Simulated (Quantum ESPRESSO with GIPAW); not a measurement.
# Li3AlH6: from the crystal structure to its NMR spectrum, part 2 of 2

Wanted: NMR shieldings for each site of Li3AlH6.

Quantum ESPRESSO with GIPAW; PBEsol.

So far. Step 2 (Self-consistent run): It converged in 10 cycles to an estimated accuracy of 2e-11 Ry, on 6 irreducible k-points.

**3. Shieldings (continued)**

Level of this step: DFT, PBEsol, plane-wave PAW (pslibrary 1.0.0 recipes), scalar-relativistic, GIPAW shieldings (Quantum ESPRESSO with GIPAW).

The f-sum rule is met to 0.018 of 29.0 (0.06 %). Converged shieldings require that this miss be small, but a small miss does not prove them. gipaw.x warns that with these symmetry operations the susceptibility and the shape term are unreliable; the other terms are not touched.

From the symmetric part of each tensor, with principal values σ11 ≤ σ22 ≤ σ33: σ_iso is their mean, the span is σ33 − σ11 and the skew 3(σ_iso − σ22)/span. (gipaw.x prints an anisotropy in another convention.)

| site | atom no. | atoms in cell | σ_iso (ppm) | span (ppm) | skew |
| --- | --- | --- | --- | --- | --- |
| Al(1) | 1 | 1 | 602.5 | 5.2 | 1.00 |
| Al(2) | 2 | 1 | 604.2 | 7.9 | -1.00 |
| Li | 3 | 6 | 87.40 | 1.78 | -0.77 |
| H(1) | 9 | 6 | 21.97 | 1.77 | 0.29 |
| H(2) | 15 | 6 | 22.11 | 2.07 | 0.55 |

The macroscopic shape term is switched off. For a spherical sample the valence susceptibility of this run would add about 2 ppm to every site, a rough estimate, since the susceptibility converges slowly and lacks part of the PAW terms, above all in hexagonal and trigonal cells. Differences within the crystal don't depend on it, but shieldings of different compounds can't be compared to better than a few ppm without it.

An axis of order three or more runs through Al(1) and Al(2), so two principal values coincide and the skew is ±1. In this run the largest span is that of Al(2) (site symmetry -3), with principal values 598.9, 606.8 and 606.8 ppm.

How the isotropic values are made up (ppm). The core part is that of the free atom's core; bare is the current of the smooth valence states; the last two are what the PAW spheres add to the diamagnetic and the paramagnetic current:

| site | core | bare | reconstruction, dia | reconstruction, para |
| --- | --- | --- | --- | --- |
| Al(1) | 765.9 | -12.9 | 2.3 | -152.7 |
| Al(2) | 765.9 | -13.5 | 2.3 | -150.5 |
| Li | 0.0 | 19.0 | 70.0 | -1.6 |
| H(1) | 0.0 | 21.0 | 1.0 | 0.0 |
| H(2) | 0.0 | 21.1 | 1.0 | 0.0 |

7Li and 27Al also have a quadrupolar coupling here. It is not given: on PAW files the efg job of this gipaw.x leaves out the augmentation charge of neighbouring atoms and can miss by tens of per cent.

**4. From shieldings to shifts**

A shielding is counted from the bare nucleus and a shift from a reference compound, with the opposite sign. A fitted line does better than one reference, as its slope takes up part of the functional's error. For ¹H and ⁷Li, with little paramagnetic shielding, slope and scatter come mostly from geometry, vibration and the shape term.

To turn shieldings into shifts, lines fitted to measured solids are used. 7Li: δ = (87.45 − σ), zero at aqueous Li+, fitted to 8 measured values, from Li2CO3, Li2O, Li2S, Li2Si2O5, LiBr, LiCl, LiF and LiPF6, with a scatter of 0.96 ppm r.m.s., with σ taken with the shape term of a sphere (2.3 ppm here); 1H: δ = (29.71 − σ) / 1.204, zero at TMS, fitted to 11 measured values, from Ca(BH4)2, Ca(OH)2, CsH2PO4, LiBH4, LiH, MgH2, NaH, NaOH and NH4H2PO4, with a scatter of 0.61 ppm r.m.s., with σ taken with the shape term of a sphere (2.3 ppm here). Kinds of site that fitted badly were split off after the misses were seen, so the scatter is that of the points kept.

Covalently bonded atoms count as neighbours within 1.18 times the sum of their radii. Otherwise a cation's neighbours lie within 1.2 times its shortest bond (1.3 for large cations, each anion's radius taken off where they differ), and an anion's are the cations that count it.

| site | atom no. | atoms in cell | surroundings | bonds (Å) | δ_iso (ppm) |
| --- | --- | --- | --- | --- | --- |
| Al(1) | 1 | 1 | AlH6 | 1.759 | - |
| Al(2) | 2 | 1 | AlH6 | 1.755 | - |
| Li | 3 | 6 | LiH6 | 1.92 to 2.09 | -2.29 |
| H(1) | 9 | 6 | bound to Al | 1.755 | 4.48 |
| H(2) | 15 | 6 | bound to Al | 1.759 | 4.37 |

The 2 Al sites spread over 1.7 ppm in shielding, from Al(1) (least shielded) to Al(2). The 2 H sites spread over 0.14 ppm in shielding, from H(1) (least shielded) to H(2).

Simulated spectrum, 1H MAS at 25 kHz, 14.1 T (600.3 MHz), lines broadened by 0.5 ppm; rigid lattice, with dipolar and J couplings left out: a single narrow line at 4.43 ppm.

At this broadening the 2 sites give 1 resolved isotropic line.

**5. Results**

```yaml
7li_shift: -2.29 ppm
1h_shift: 4.48, 4.37 ppm
27al_shielding_without_shape_term: 602.5, 604.2 ppm
```

7Li has one site (LiH6), with isotropic shift -2.29 ppm. 1H has 2 sites, in the ratio 1:1: H(1) (bound to Al) at a shift of 4.48 and H(2) (bound to Al) at a shift of 4.37 ppm. The closest two lie 0.11 ppm apart, less than the scatter of the reference line; errors within one crystal cancel in part, but their order is not certain. No sound run at another cutoff or mesh is at hand, so convergence rests on the f-sum rule and on experience with these files. Hydrogen's values are less sure: spans of ¹H carry errors of some ppm on PAW files, the bulk susceptibility matters on its narrow scale, and it is treated as a fixed classical nucleus at 0 K. This build of gipaw.x prints that it is not audited and that its numbers are no references by themselves. It also reports spline_ps as false although the input sets it; why was not traced. The sphere term behind these shifts is unreliable in hexagonal and trigonal cells, by up to a few ppm.

What the underlying runs cost (PBEsol, Li3AlH6, 20 atoms, k-mesh 3×3×3, cutoff 55 Ry), all on 4 MPI ranks of Arm Neoverse V1, shared host:

| program | run | wall time |
| --- | --- | --- |
| Quantum ESPRESSO's pw.x | SCF | 21 s |
| Quantum ESPRESSO's gipaw.x | NMR shieldings | 3.5 min |

Each time is that of one step. Some steps read the files of earlier runs, which need not all be listed here.

[Banner, clock, file and message-heading lines were taken out of the pw.x and gipaw.x logs.]

[Logs are printed without paths, hosts, clocks, repeated set-up lines and the standing remarks that a program may print on its own settings, such as how far it seeks lower states.]

[Hosts, paths, dates, database ids (printed as entryN), source tags and the programs' standing remarks are cut or masked in the printed files.]

[Where no reference line passes its bar on scatter, no shift is given, so a measured shift of this compound may stand uncompared.]

[This study's Quantum ESPRESSO runs used a patched development version (8.0dev).]
